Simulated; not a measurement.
# Angle-resolved view of monolayer H-MoS2, strain -1 %

Aim: the bands that angle-resolved photoemission would see on monolayer H-MoS2, strain -1 %, and the vacuum level.

Method: DFT, PBEsol, plane-wave PAW, scalar-relativistic; PAW set soft_1.

The database entry behind the starting cell differs from later determinations by our own check (about 0.3 % long), so it need not match the best structure at ambient conditions.

## (1) The structure

The structure is hexagonal, space group P6_3/mmc (No. 194). Conventional cell: a = 3.169 Å, b = 3.169 Å, c = 12.324 Å, α = 90.00°, β = 90.00°, γ = 120.00°. Mo has 6 S at 2.41 Å nearest. Nearest to S lie 3 Mo at 2.41 Å. Farther neighbours and most contacts between anions are not listed.

## (2) The crystal that the slab is cut from

The crystal itself, as given and without relaxation, is the reference for what the surface changes.

Input file input.yaml:

```yaml
crystal:
  lattice:
    - [3.169, 0.0, 0.0]
    - [-1.5845, 2.7444345046, 0.0]
    - [0.0, 0.0, 12.324]
  atoms:
    - { symbol: Mo, position: [0.6666666667, 0.3333333333, 0.75] }
    - { symbol: Mo, position: [0.3333333333, 0.6666666667, 0.25] }
    - { symbol: S, position: [0.6666666667, 0.3333333333, 0.377] }
    - { symbol: S, position: [0.3333333333, 0.6666666667, 0.877] }
    - { symbol: S, position: [0.6666666667, 0.3333333333, 0.123] }
    - { symbol: S, position: [0.3333333333, 0.6666666667, 0.623] }
kpoints:
  mp_grid: { grid: [12, 12, 4] }
scf:
  occupations: { method: fermi_dirac, width: 0.02 }
  n_extra_bands: 12
hamiltonian:
  xc: pbesol
  pseudopotentials: { kind: paw, paw: { folder: soft_1 }, xc_functional: pbe }
output:
  forces: true
  stress: true
  dos:
    projected: true
    de: 0.05
    e_range: [-30, 12]
    nscf_kmesh: { grid: [18, 18, 4] }
```

Launch:

```console
$ dft run input.yaml --threads 4 --pin off --max-ram 11264MiB --backend cpu --events-out ev --progress --plain --runs-dir out
```

Numbers of over 12 decimals in the logs are rounded to 6 here.

What it wrote:

```text
scf.n_extra_bands = 12 over 26 filled bands (N_el = 52.0): the run solves 38 bands
Engine: dft, x86_64-unknown-linux-gnu
Pseudopotentials: kind: paw
Pseudopotential: Mo, paw, valence charge 14, recommended cutoff 420 eV (normal), soft_1/Mo.paw
Pseudopotential: S, paw, valence charge 6, recommended cutoff 420 eV (normal), soft_1/S.paw
Functional definition: PBEsol
  exchange = pbesol_x
  correlation = pbesol_c
Crystal: 6 atoms, lattice volume = 107.183 Å³
Basis set: ecut = 420 eV, 2081 PW (Γ), exchange–correlation on 48×48×180 points (8 copies of the dense FFT grid, shifted against one another)
Bands: 38, of which v1, the nominal top of the filled ones, is band 26 counted from 1 (25 counted from 0)
Symmetry: 24 space group operations
Space group: P63/mmc (ITA 194), of the structure as read, at distance tolerance 4.8e-5 Å
k-points: 57 of 576
Non-local potential: Mo, projectors of the file, l = 0: 3, l = 1: 2, l = 2: 2, l = 3: 1
Non-local potential: S, projectors of the file, l = 0: 2, l = 1: 2, l = 2: 1
PAW form: soft (Blöchl's): semilocal exchange-correlation on the pseudo side does not see the compensation charge
PAW frozen core: Mo, regenerated for the run's functional, and the local potential with it (the file was generated under x = pbe(κ = 0.804, μ = 0.219515), c = pbe(β = 0.066725))
PAW frozen core: S, regenerated for the run's functional, and the local potential with it (the file was generated under x = pbe(κ = 0.804, μ = 0.219515), c = pbe(β = 0.066725))
PAW one-centre angular grid: Mo, 590 points (default); XC on 64 Gauss nodes
PAW one-centre angular grid: S, 110 points (default); XC on 64 Gauss nodes
Initial density: superposition of atomic densities (chi_scale 0.1, normalization cell, long waves kept (reshape's long-wave potential 0.07 eV rms))
Initial wavefunctions: pseudopotential atomic-orbital guess
Functional: x = pbesol(κ = 0.804, μ = 0.123457), c = pbesol(β = 0.046)
SCF iter   1: F=—  HF=-13342.005492 eV  |F-HF|=—  |Δ(HF+E_count)|=         —  Δρ=6.06e-2  dr2=4.92e0  ethr=3.10e-3  ⟨swp⟩=8.1  Hψ=11331  notcnv=0  defer=14
preconditioner: auto → Resta (q_TF=auto, 2.418 Å⁻¹)  ε∞=5.6  [insulator: Δε(μ)=0.726 eV  Ē_g=10.075 eV  σ=0.020 eV  W_gap=1.00  n_scr=26 (ndim 8)  ℏωp=21.5 eV  f_vac=0.001  D(μ)=0.00/eV (n_scr^D=0)  ε∞_Penn≈5.6]
SCF iter   2: F=—  HF=-13340.758368 eV  |F-HF|=—  |Δ(HF+E_count)|=    1.25e0  Δρ=3.21e-2  dr2=1.27e0  ethr=3.10e-3  ⟨swp⟩=2.6  Hψ=3861  notcnv=0  defer=226
SCF iter   3: F=—  HF=-13340.379355 eV  |F-HF|=—  |Δ(HF+E_count)|=   3.79e-1  Δρ=5.14e-3  dr2=2.30e-2  ethr=2.44e-3  ⟨swp⟩=2.5  Hψ=3355  notcnv=0  defer=226
SCF iter   4: F=—  HF=-13340.378438 eV  |F-HF|=—  |Δ(HF+E_count)|=   9.17e-4  Δρ=1.23e-3  dr2=2.47e-3  ethr=4.43e-5  ⟨swp⟩=2.4  Hψ=3990  notcnv=0  defer=228
SCF iter   5: F=—  HF=-13340.378520 eV  |F-HF|=—  |Δ(HF+E_count)|=   8.18e-5  Δρ=4.81e-4  dr2=2.99e-4  ethr=4.76e-6  ⟨swp⟩=2.3  Hψ=3734  notcnv=0  defer=228
SCF iter   6: F=—  HF=-13340.378533 eV  |F-HF|=—  |Δ(HF+E_count)|=   1.32e-5  Δρ=9.86e-5  dr2=1.28e-5  ethr=5.75e-7  ⟨swp⟩=2.0  Hψ=2760  notcnv=0  defer=228
SCF iter   7: F=—  HF=-13340.378543 eV  |F-HF|=—  |Δ(HF+E_count)|=   1.01e-5  Δρ=1.56e-5  dr2=2.53e-7  ethr=2.45e-8  ⟨swp⟩=2.7  Hψ=3994  notcnv=0  defer=228
SCF iter   8: F=-13340.378544 eV  HF=-13340.378544 eV  |F-HF|=7.97e-9  |Δ(HF+E_count)|=   7.19e-7  Δρ=2.23e-6  dr2=4.61e-9  ethr=1.92e-10  ⟨swp⟩=14.4  Hψ=11576  notcnv=0
SCF 1 converged in 8 iterations: F = -13340.378544 eV  dr2 = 4.61e-9
  greatest PAW one-centre occupation: 0.999 electrons in one spin orbital (limit 2), on the Mo atom at site 1 (counted from 0), in its partial waves of l = 0
NSCF: frozen V_eff on 111 k-points
SCF converged after 8 iterations
Free energy (F): -13340.378544 eV
Harris-Foulkes:  -13340.378544 eV  (|F-HF|=7.97e-9)
Internal energy: -13340.378544 eV  (E = F + TS)
E sigma→0 (E₀):  -13340.378544 eV
Fermi energy:    11.213710 eV
--- Per-component energies (eV) ---
  E_band       = -316.321333
  E_kinetic    = 1266.324322
  E_local      = -3916.662417  (includes V_loc(G=0)·N_el)
  E_nonlocal   = 438.076965
  E_hartree    = 1512.363940
  E_xc         = -702.910118
  E_vxc        = -769.411617  (∫ρ·V_xc dr)
  E_paw        = -8677.021272  (= ΣΔE_a)
  E_vpaw       = -359.376177  (= ΣTr[D̂ρ^β])
  E_aug_tail   = 0.000084  (compensation charges beyond the density's cutoff)
  E_ewald      = -3261.216446
  E_core_change = 0.666397  (= ΣΔE_core)
  E_smearing   = -0.000000  (= −TS)
  E_closure    = -0.000000  (closes the sum)
  Σ components = -13340.378544   (vs F -13340.378544, Δ=0.00e0)
--- Forces (eV/Å), atoms counted from 1 ---
  atom   1  Mo     0.00000000     0.00000000     0.00000000
  atom   2  Mo    -0.00000000    -0.00000000     0.00000000
  atom   3  S      0.00000000    -0.00000000    -0.31168432
  atom   4  S     -0.00000000     0.00000000    -0.31168432
  atom   5  S     -0.00000000    -0.00000000     0.31168432
  atom   6  S     -0.00000000     0.00000000     0.31168432
  max |Σ_I F_I| component: 5.55e-17 eV/Å
--- Stress (GPa, compression-positive) ---
       -3.260897       0.000000       0.000000
        0.000000      -3.260897      -0.000000
       -0.000000      -0.000000      -2.341883
  P = ⅓ Tr σ = -2.9546 GPa (-29.546 kbar)
--- Band table (eV; the first three rows and the last of 57) ---
  k-point 0: bands = [... 22 lower, 8.6744, 9.6238, 9.6375, 10.8099, 12.9021, 12.9021, 12.9297, 12.9297, ... 8 higher]
  k-point 1: bands = [... 22 lower, 8.6676, 8.9518, 10.1721, 10.7457, 12.9028, 12.9028, 12.9199, 12.9199, ... 8 higher]
  k-point 2: bands = [... 22 lower, 8.6511, 8.6511, 10.5412, 10.5412, 12.9076, 12.9076, 12.9076, 12.9076, ... 8 higher]
  k-point 56: bands = [... 22 lower, 7.9447, 7.9447, 10.0946, 10.0946, 11.8441, 11.8441, 13.0624, 13.0624, ... 8 higher]
```

It took 22 s on 4 threads of Intel Xeon at 2.50GHz (Skylake/Cascade Lake), shared host; peak memory 0.53 GiB.

The column dr2 measures how far the density is from self-consistency, as an energy; F and HF (Harris–Foulkes) agree once it is small.

Numbers from this step:

* free energy: -13340.3785 eV
* Fermi energy: 11.21 eV
* symmetry operations: 24
* pressure: -2.955 GPa
* gap on the k-mesh: 0.8421 eV
* zero of energy: valence-band maximum
* share of occupied states in no projected shell: 0.0109 of the occupied states in the window

This run's widths, added to any smearing of the DOS itself: Gaussian 0.3 eV, Lorentzian 0.2 eV. The intensity by binding energy, zero at the valence-band maximum; values in % of the maximum within 13 eV:

```
binding energy (eV)  21.2 eV  60 eV  1486.7 eV  5950 eV
                 -1     1.15  0.877      0.468    0.158
                  0     4.51   3.30       1.83    0.595
                  1     61.9   42.6       24.3     6.93
                  2     63.9   53.2       23.6     7.31
                  3     65.9   50.1       25.2     7.58
                  4     82.7   65.5       33.2     11.6
                  5     46.1   38.3       19.2     7.51
                  6     78.3   61.3       30.2     10.1
                  7     4.94   4.09       2.06    0.830
                  8     1.20   1.10      0.615    0.310
                  9    0.638  0.721      0.469    0.310
                 10    0.409  0.709      0.550    0.452
                 11    0.288   1.13       1.02    0.956
                 12        -   4.87       4.79     4.73
                 13        -   87.4       88.2     89.3
                 14        -   15.7       16.7     18.7
                 15        -   2.95       3.19     3.71
                 16        -  0.562      0.546    0.560
```

The spectra weight each projected shell by its atomic cross section (Dirac–Hartree–Slater) and angular factor, for linear light with the analyser at 30° from the polarisation. Broadening, on top of any smearing of the DOS itself: a Gaussian of 0.3 eV and a Lorentzian of 0.2 eV plus 0 times the binding energy (full widths), Fermi edge at 77 K. Curves are cut 10 eV under the photon energy, above any shell that the free atom's threshold puts out of reach, or at the lower edge of the window: 11.2 eV at 21.2 eV, 16.4 eV at 60 eV, 16.4 eV at 1486.7 eV and 16.4 eV at 5950 eV. Dipole terms alone, which is rough above 3 keV; no background, satellites or final-state effects.

Share of each shell in the spectrum's area (%), by photon energy:

```
shell  21.2 eV  60 eV  1486.7 eV  5950 eV
Mo 5s      0.0    0.4        1.4      4.9
Mo 4d     59.7   38.2       39.7     16.3
 S 3s      0.0   23.2       39.8     71.0
 S 3p     40.2   38.1       18.8      7.5
```

## (3) Relaxation

System of this step: MoS2. The cell holds 3 atoms: 2 S and 1 Mo. Cell: a = 3.137 Å, b = 3.137 Å, c = 18.130 Å, α = 90.0°, β = 90.0°, γ = 120.0°. It derives from MoS2. How the cell was made: sheets cut from a layered crystal; 1 sheet; biaxial strain (%): -1. Regions: L1, 1 atom (1 S); L2, 1 atom (1 Mo); L3, 1 atom (1 S). Vacuum lies along c.

The cut or typed positions aren't at rest, and spectra shift with geometry, so the relaxation comes first. A dispersion term is on.

Input file input.yaml:

```yaml
crystal:
  lattice:
    - [3.13731, 0.0, 0.0]
    - [-1.568655, 2.71699016, 0.0]
    - [0.0, 0.0, 18.130296]
  atoms:
    - { symbol: S, position: [0.666666667, 0.333333333, 0.586327769] }
    - { symbol: Mo, position: [0.333333333, 0.666666667, 0.5] }
    - { symbol: S, position: [0.666666667, 0.333333333, 0.413672231] }
kpoints:
  mp_grid: { grid: [12, 12, 1] }
scf:
  occupations: { method: fermi_dirac, width: 0.02 }
  n_extra_bands: 8
hamiltonian:
  xc: pbesol
  pseudopotentials: { kind: paw, paw: { folder: soft_1 }, xc_functional: pbe }
  dispersion: d3bj
output:
  forces: true
  write_potential: true
  volumetric_format: []
relax:
  f_tol: 0.03
  max_steps: 45
```

What it wrote:

```text
[...]
Crystal: 3 atoms, lattice volume = 154.543 Å³
Basis set: ecut = 420 eV, 3001 PW (Γ), exchange–correlation on 48×48×250 points (8 copies of the dense FFT grid, shifted against one another)
Bands: 21, of which v1, the nominal top of the filled ones, is band 13 counted from 1 (12 counted from 0)
Symmetry: 12 space group operations
[...]
k-points: 19 of 144 (time reversal used)
[...]
SCF iter   1: F=—  HF=-6672.344033 eV  |F-HF|=—  |Δ(HF+E_count)|=         —  Δρ=5.08e-2  dr2=5.81e0  ethr=3.10e-3  ⟨swp⟩=11.4  Hψ=3212  notcnv=0
[...]
SCF iter   7: F=-6670.915101 eV  HF=-6670.915103 eV  |F-HF|=2.16e-6  |Δ(HF+E_count)|=   5.80e-6  Δρ=4.23e-5  dr2=3.17e-6  ethr=8.65e-8  ⟨swp⟩=14.3  Hψ=3642  notcnv=0
SCF 1 converged in 7 iterations: F = -6670.915101 eV  dr2 = 3.17e-6
[...]
relax step   1: F+E_penalty+E_count = -6670.91510055 eV  Δ(F+E_penalty+E_count) = +0.000e0 eV  max|allowed force component| = 1.608e-1 eV/Å  Δτ_max = 0.0000 Å  (7 SCF iters, dr2 threshold 2.25e-5 eV, accepted)
[...]
iter 1 solved again at ethr=3.21e-6 eV; its pass at ethr=3.10e-3 eV (dr2=8.36e-4 eV) is discarded
[...]
SCF iter   5: F=-6670.916214 eV  HF=-6670.916214 eV  |F-HF|=8.66e-8  |Δ(HF+E_count)|=   7.08e-7  Δρ=1.01e-5  dr2=1.46e-7  ethr=6.22e-9  ⟨swp⟩=12.6  Hψ=2917  notcnv=0
SCF 2 converged in 5 iterations: F = -6670.916214 eV  dr2 = 1.46e-7
relax step   2: F+E_penalty+E_count = -6670.91621390 eV  Δ(F+E_penalty+E_count) = -1.113e-3 eV  max|allowed force component| = 6.560e-2 eV/Å  Δτ_max = 0.0116 Å  (5 SCF iters, dr2 threshold 1.62e-6 eV, accepted)
SCF iter   1: F=—  HF=-6670.916548 eV  |F-HF|=—  |Δ(HF+E_count)|=         —  Δρ=1.65e-4  dr2=5.95e-5  ethr=2.60e-6  ⟨swp⟩=3.3  Hψ=1047  notcnv=0  defer=75
[...]
SCF iter   5: F=-6670.916432 eV  HF=-6670.916432 eV  |F-HF|=6.96e-9  |Δ(HF+E_count)|=   6.96e-8  Δρ=3.84e-6  dr2=1.53e-8  ethr=3.85e-10  ⟨swp⟩=9.7  Hψ=2808  notcnv=0
SCF 3 converged in 5 iterations: F = -6670.916432 eV  dr2 = 1.53e-8
relax step   3: F+E_penalty+E_count = -6670.91643150 eV  Δ(F+E_penalty+E_count) = -2.176e-4 eV  max|allowed force component| = 2.001e-4 eV/Å  Δτ_max = 0.0033 Å  (5 SCF iters, accepted)
NSCF: frozen V_eff on 19 k-points
the band table was solved once a step of the walk had ended and its energy, with any forces and stress, was formed, with the checks that follow a solve (3613 applications of the Hamiltonian). They found nothing against the state; the energy, forces and stress were not computed again (output.eigenvalues in the input reference)
SCF converged after 5 iterations
Free energy (F): -6670.916432 eV
[...]
Internal energy: -6670.916432 eV  (E = F + TS)
E sigma→0 (E₀):  -6670.916432 eV
Fermi energy:    0.515728 eV
[...]
--- Forces (eV/Å), atoms counted from 1 ---
  atom   1  S     -0.00000000     0.00000000     0.00020006
  atom   2  Mo     0.00000000     0.00000000     0.00000000
  atom   3  S     -0.00000000     0.00000000    -0.00020006
  max |Σ_I F_I| component: 1.62e-17 eV/Å
--- Band table (eV; the first three rows and the last of 19) ---
  k-point 0: bands = [... 9 lower, -2.2424, -1.8522, -1.8522, -0.4653, 2.5163, 2.5163, 2.7968, 2.7968, ... 4 higher]
  k-point 1: bands = [... 9 lower, -2.7217, -2.0258, -1.5382, -0.5079, 2.3685, 2.4827, 2.6705, 2.7070, ... 4 higher]
  k-point 2: bands = [... 9 lower, -2.5791, -2.4328, -1.4523, -0.7253, 1.9814, 2.3020, 2.3799, 3.1403, ... 4 higher]
  k-point 18: bands = [... 9 lower, -3.9587, -3.3418, -2.5690, -0.3917, 1.4228, 2.6706, 3.3402, 4.7626, ... 4 higher]
--- Relaxed structure (3 steps of the walk, 3 accepted, 0 SCFs on fresh bases) ---
  F+E_penalty+E_count = -6670.91643150 eV   max|allowed force component| = 2.001e-4 eV/Å
  atoms:
    - { symbol: S, position: [0.666667, 0.333333, 0.585872] }
    - { symbol: Mo, position: [0.333333, 0.666667, 0.500000] }
    - { symbol: S, position: [0.666667, 0.333333, 0.414128] }
```

Elapsed: 14 s, on 4 threads; peak memory 0.45 GiB.

Step by step:

```
step  energy less that of the first step (eV)  largest force component (eV/Å)
   1                                   0.0000                          0.1608
   2                                  -0.0011                          0.0656
   3                                  -0.0013                          0.0002
```

The run keeps the 12 symmetry operations that it works with, so distortions that break them were not tested.

The relaxed structure:

```xyz
3
Lattice="3.1373 0.0000 0.0000 -1.5687 2.7170 0.0000 0.0000 0.0000 18.1303" Properties=species:S:1:pos:R:3
S     1.5687    0.9057   10.6220
Mo    0.0000    1.8113    9.0651
S     1.5687    0.9057    7.5083
```

This step gave:

| Item | Value |
| --- | --- |
| free energy | -6670.9164 eV |
| Fermi energy | 0.5157 eV |
| symmetry operations | 12 |
| gap on the k-mesh | 1.814 eV |
| ionisation potential, upper face | 5.969 eV |
| upper vacuum level less the lowest empty level (Kohn–Sham affinity) | 4.154 eV |
| ionisation potential, lower face | 5.969 eV |

The relaxation ends 0.4 meV an atom lower, with a largest force component of 2.0e-4 eV/Å.

## (4) Bands by layer

The main run: bands along the zone's path, the projected DOS and the planar potential.

Input file input.yaml:

```yaml
crystal:
  lattice:
    - [3.1373100003, 0.0, 0.0]
    - [-1.5686550001, 2.7169901598, 0.0]
    - [0.0, 0.0, 18.130296]
  atoms:
    - { symbol: S, position: [0.6666666667, 0.3333333333, 0.5858723695] }
    - { symbol: Mo, position: [0.3333333333, 0.6666666667, 0.5] }
    - { symbol: S, position: [0.6666666667, 0.3333333333, 0.4141276305] }
kpoints:
  mp_grid: { grid: [12, 12, 1] }
scf:
  occupations: { method: fermi_dirac, width: 0.02 }
  n_extra_bands: 8
hamiltonian:
  xc: pbesol
  pseudopotentials: { kind: paw, paw: { folder: soft_1 }, xc_functional: pbe }
output:
  forces: true
  write_potential: true
  volumetric_format: []
  dos:
    projected: true
    de: 0.05
    e_range: [-30, 12]
    method: { smearing: { sigma: 0.12, scheme: gaussian } }
  eigenstates:
    kpoints:
      - [0.33333333, 0.33333333, 0.0]
      - [0.31666667, 0.31666667, 0.0]
      - [0.3, 0.3, 0.0]
      - [0.28333333, 0.28333333, 0.0]
      - [0.26666667, 0.26666667, 0.0]
      - [0.25, 0.25, 0.0]
      # [... 40 more points ...]
      - [0.36666667, 0.26666667, 0.0]
      - [0.35, 0.3, 0.0]
    e_range: [-8.0, 6.0]
    unfold:
      supercell_matrix: [[1, 0, 0], [0, 1, 0], [0, 0, 1]]
      layers:
        axis: 3
        edges: [0.193502, 0.435596, 0.466906, 0.533094, 0.564404, 0.806497]
```

What it wrote:

```text
[...]
Crystal: 3 atoms, lattice volume = 154.543 Å³
Basis set: ecut = 420 eV, 3001 PW (Γ), exchange–correlation on 48×48×250 points (8 copies of the dense FFT grid, shifted against one another)
Bands: 21, of which v1, the nominal top of the filled ones, is band 13 counted from 1 (12 counted from 0)
Symmetry: 12 space group operations
[...]
k-points: 19 of 144 (time reversal used)
[...]
SCF iter   1: F=—  HF=-6671.595227 eV  |F-HF|=—  |Δ(HF+E_count)|=         —  Δρ=5.06e-2  dr2=5.75e0  ethr=3.10e-3  ⟨swp⟩=11.4  Hψ=3222  notcnv=0
[...]
SCF iter   9: F=-6670.174037 eV  HF=-6670.174037 eV  |F-HF|=4.27e-10  |Δ(HF+E_count)|=   1.17e-8  Δρ=1.26e-6  dr2=1.82e-9  ethr=3.85e-10  ⟨swp⟩=21.3  Hψ=3776  notcnv=0
SCF 1 converged in 9 iterations: F = -6670.174037 eV  dr2 = 1.82e-9
[...]
SCF converged after 9 iterations
Free energy (F): -6670.174037 eV
[...]
Internal energy: -6670.174037 eV  (E = F + TS)
E sigma→0 (E₀):  -6670.174037 eV
Fermi energy:    0.515725 eV
[...]
--- Forces (eV/Å), atoms counted from 1 ---
  atom   1  S      0.00000000    -0.00000000     0.05239797
  atom   2  Mo    -0.00000000    -0.00000000     0.00000000
  atom   3  S      0.00000000    -0.00000000    -0.05239797
  max |Σ_I F_I| component: 9.71e-17 eV/Å
--- Band table (eV; the first three rows and the last of 19) ---
  k-point 0: bands = [... 9 lower, -2.2424, -1.8522, -1.8522, -0.4653, 2.5163, 2.5163, 2.7969, 2.7969, ... 4 higher]
  k-point 1: bands = [... 9 lower, -2.7217, -2.0258, -1.5382, -0.5079, 2.3685, 2.4827, 2.6705, 2.7070, ... 4 higher]
  k-point 2: bands = [... 9 lower, -2.5791, -2.4328, -1.4522, -0.7253, 1.9815, 2.3020, 2.3799, 3.1404, ... 4 higher]
  k-point 18: bands = [... 9 lower, -3.9587, -3.3418, -2.5690, -0.3917, 1.4228, 2.6706, 3.3402, 4.7626, ... 4 higher]
```

Wall time 18 s (4 threads); peak memory 0.47 GiB; 41 s of CPU time.

This step gave:

```
free energy                                    : -6670.1740 eV
gap on the k-mesh                              : 1.815 eV
share of occupied states in no projected shell : 0.0113 of the occupied states in the window
```

[end of part 1 of 3]

[Logs are printed without paths, hosts, clocks, repeated set-up lines and the standing remarks that a program may print on its own settings, such as how far it seeks lower states.]

[Hosts, paths, dates, database ids (printed as entryN), source tags and the programs' standing remarks are cut or masked in the printed files.]

[Maps of the electrostatic potential energy from the program leave out the sawtooth potential of an applied field or a dipole correction, so their vacuum need not be flat; work functions include it.]
